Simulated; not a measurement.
# Starting-point dependence of the GW gap of InSe (R3m)

Aim: G0W0 for InSe (R3m) on several starting functionals, at one mesh, band count and screening cutoff.

Calculated with an electronic-structure code; G0W0 on several functionals, plane waves, PAW.

Report form: the programs' logs are mostly left out.

In doubt: masses and optical values from hybrid runs of this build are listed as unsure (step 4), which bears on the screening that GW takes from such a start.

## (1) The structure

Symmetry: R3m, No. 160, trigonal system. The conventional cell has a = 4.000 Å, b = 4.000 Å, c = 24.950 Å, α = 90.00°, β = 90.00°, γ = 120.00°. Nearest to In lie 3 Se at 2.64 Å and 1 In at 2.80 Å. Nearest to Se lie 3 In at 2.64 Å. Nearest to Se lie 3 In at 2.64 Å. Farther neighbours and most contacts between anions are not listed.

The cell and positions come from the Crystallography Open Database and are kept as given unless a step says otherwise. The default PAW set here is soft_2. Its files were made with PBE.

## (2) G0W0 on LDA

G0W0 replaces the xc potential by the self-energy, built once from these orbitals. Only a window of levels is corrected, while the sums run over the empty bands that the input names.

This step: G0W0 on LDA, plane waves, PAW.

Input file input.yaml:

```yaml
crystal:
  lattice:
    - [2.0, 1.1547005384, 8.3166666667]
    - [-2.0, 1.1547005384, 8.3166666667]
    - [0.0, -2.3094010768, 8.3166666667]
  atoms:
    - { symbol: In, position: [0.0, 0.0, 0.0] }
    - { symbol: In, position: [0.1122, 0.1122, 0.1122] }
    - { symbol: Se, position: [0.6155, 0.6155, 0.6155] }
    - { symbol: Se, position: [0.83, 0.83, 0.83] }
kpoints:
  mp_grid: { grid: [4, 4, 4] }
hamiltonian:
  xc: lda
scf:
  occupations: { method: fixed }
gw:
  n_empty_bands: 343
  ecut_chi: 120
  qp_bands: [v2, c2]
  qp_kpoints: band_edges
  screening: { model: contour_deformation }
```

Run with:

```bash
dft run input.yaml --threads 3 --pin off --max-ram 92160MiB --backend cuda --events-out ev --progress --plain --runs-dir out --devices 1 --max-vram 13GiB
```

It took 45 s on 1 × NVIDIA H100 80GB HBM3 (shared by 6 runs) with 3 threads of AMD EPYC 7R13 (Zen 3), shared host; peak memory 1.6 GiB.

Numbers from this step:

```yaml
bands_summed: 372
rpa_eps_infinity_on_this_mesh_eigenvalues: 11.46, 11.46, 610.8
plane_waves_in_the_screening_matrix: 363
q_points_in_the_mesh: 64
g0w0_gap_on_the_mesh: 0.7607 eV
k_of_the_valence_top: -0.5, -0.5, -0.5
k_of_the_conduction_bottom: -0.5, -0.5, -0.5
starting_gap_on_the_mesh: 0.1705 eV
z_at_the_valence_top: 0.6985
z_at_the_conduction_bottom: 0.7157
least_direct_g0w0_gap_on_the_computed_points: 0.7607 eV
```

The gap on the mesh goes from 0.17 eV to 0.76 eV, a correction of +0.59 eV. Between the two edge states, bare exchange in place of the xc potential would open the gap by 4.38 eV, and correlation takes back 3.79 eV.

## (3) G0W0 on r2SCAN

One-shot GW remembers its start. Another functional's orbitals and levels show by how much.

This step: G0W0 on r2SCAN, plane waves, PAW.

Edit input.yaml of step 2 so:

```diff
@@ -13,3 +13,3 @@
 hamiltonian:
-  xc: lda
+  xc: r2scan
 scf:
```

Elapsed: 46 s, on 1 × NVIDIA H100 80GB HBM3 (shared by 6 runs) with 3 threads; peak memory 2.3 GiB.

This step gave:

```yaml
bands_summed: 372
rpa_eps_infinity_on_this_mesh_eigenvalues: 8.106, 8.106, 12.29
plane_waves_in_the_screening_matrix: 363
q_points_in_the_mesh: 64
g0w0_gap_on_the_mesh: 1.305 eV
k_of_the_valence_top: -0.5, -0.5, -0.5
k_of_the_conduction_bottom: -0.5, -0.5, -0.5
starting_gap_on_the_mesh: 0.8137 eV
z_at_the_valence_top: 0.7766
z_at_the_conduction_bottom: 0.7983
least_direct_g0w0_gap_on_the_computed_points: 1.305 eV
```

Against the run with 4×4×4 mesh, 343 empty bands, screening to 120 eV on LDA, the gap moves by +0.54 eV, while the start moved by +0.64 eV.

## (4) G0W0 on HSE06

This step: G0W0 on HSE06, plane waves, PAW.

Edit input.yaml of step 3 so:

```diff
@@ -13,3 +13,3 @@
 hamiltonian:
-  xc: r2scan
+  xc: hse06
 scf:
```

It took 87 s on 1 × NVIDIA H100 80GB HBM3 (shared by 6 runs) with 3 threads; peak memory 2.1 GiB; 1.8 min of CPU time.

This step gave:

| Item | Value |
| --- | --- |
| bands summed | 372 |
| RPA ε∞ on this mesh (eigenvalues) | 7.161, 7.161, 8.313 |
| plane waves in the screening matrix | 363 |
| G0W0 gap on the mesh | 1.470 eV |
| k of the valence top | -0.5, -0.5, -0.5 |
| k of the conduction bottom | -0.5, -0.5, -0.5 |
| starting gap on the mesh | 1.129 eV |
| least direct G0W0 gap on the computed points | 1.470 eV |

Against the run with 4×4×4 mesh, 343 empty bands, screening to 120 eV on r2SCAN, the gap moves by +0.16 eV, while the start moved by +0.32 eV.

## (5) The starts together

All on the 4×4×4 mesh with 343 empty bands and screening to 120 eV. Times are wall times on 1 × NVIDIA H100 80GB HBM3 (shared by 6 runs) with 3 threads of AMD EPYC 7R13 (Zen 3), shared host, good to a factor of about two.

```csv
start,starting gap (eV),shift (eV),G0W0 gap (eV),RPA ε∞ (harmonic mean),"Z (valence, conduction)",time
LDA,0.17,+0.59,0.76,17.04,"0.70, 0.72",45 s
r2SCAN,0.81,+0.49,1.31,9.14,"0.78, 0.80",46 s
HSE06,1.13,+0.34,1.47,7.51,"0.79, 0.81",87 s
```

How the two edges are built up, in eV (the quasiparticle level is the starting level plus Σx plus Σc less Vxc):

```csv
run,edge,start,Σx,Σc,Vxc,Z,QP
LDA,valence top,7.20,-15.87,0.57,-15.07,0.70,6.97
LDA,conduction bottom,7.37,-10.79,-3.22,-14.37,0.72,7.73
r2SCAN,valence top,7.30,-16.32,0.83,-15.12,0.78,6.93
r2SCAN,conduction bottom,8.11,-10.25,-3.33,-13.70,0.80,8.23
HSE06,valence top,7.11,-16.22,0.81,-15.11,0.79,6.82
HSE06,conduction bottom,8.24,-9.97,-3.35,-13.36,0.81,8.29
```

For a hybrid start, Vxc holds its share of exact exchange.

## (6) Summary of results

| Quantity | Value |
| --- | --- |
| G0W0@LDA | 0.76 eV (start 0.17 eV) |
| G0W0@r2SCAN | 1.31 eV (start 0.81 eV) |
| G0W0@HSE06 | 1.47 eV (start 1.13 eV) |
| known limits | not at the basis limit; screening runs away on this mesh; no spin-orbit coupling |

The starting gaps span 0.96 eV and the G0W0 gaps 0.71 eV. Between LDA and HSE06, 0.71 eV of the 0.96 eV survives, 74 %. The smallest correction, +0.34 eV, is on HSE06, the start nearest to reproducing itself. Bands and cutoff are finite, so the gap is not at the basis limit. The miss can reach some tenths of an eV and take either sign; the mesh is an error of its own. For the LDA start: On this mesh the RPA ε∞ passes 90, more than nearly any semiconductor shows; a coarse mesh does this where one point with a narrow direct gap carries much weight. The screening is then too strong, and the G0W0 gap should not be taken as the material's. The many-body steps are scalar-relativistic: spin-orbit coupling is not in them.

[Paths, hosts, dates, memory and timing lines, banners, echoed tables and standing remarks are left out of the program output.]

[Logs are printed without paths, hosts, clocks, repeated set-up lines and the standing remarks that a program may print on its own settings, such as how far it seeks lower states.]

[Runs of the session that timed out or met a known fault of the program may be left out.]

[Cells called generated may have been cut or substituted from an entry of the Crystallography Open Database or the Materials Project.]

[Hosts, paths, dates, database ids (printed as entryN), source tags and the programs' standing remarks are cut or masked in the printed files.]
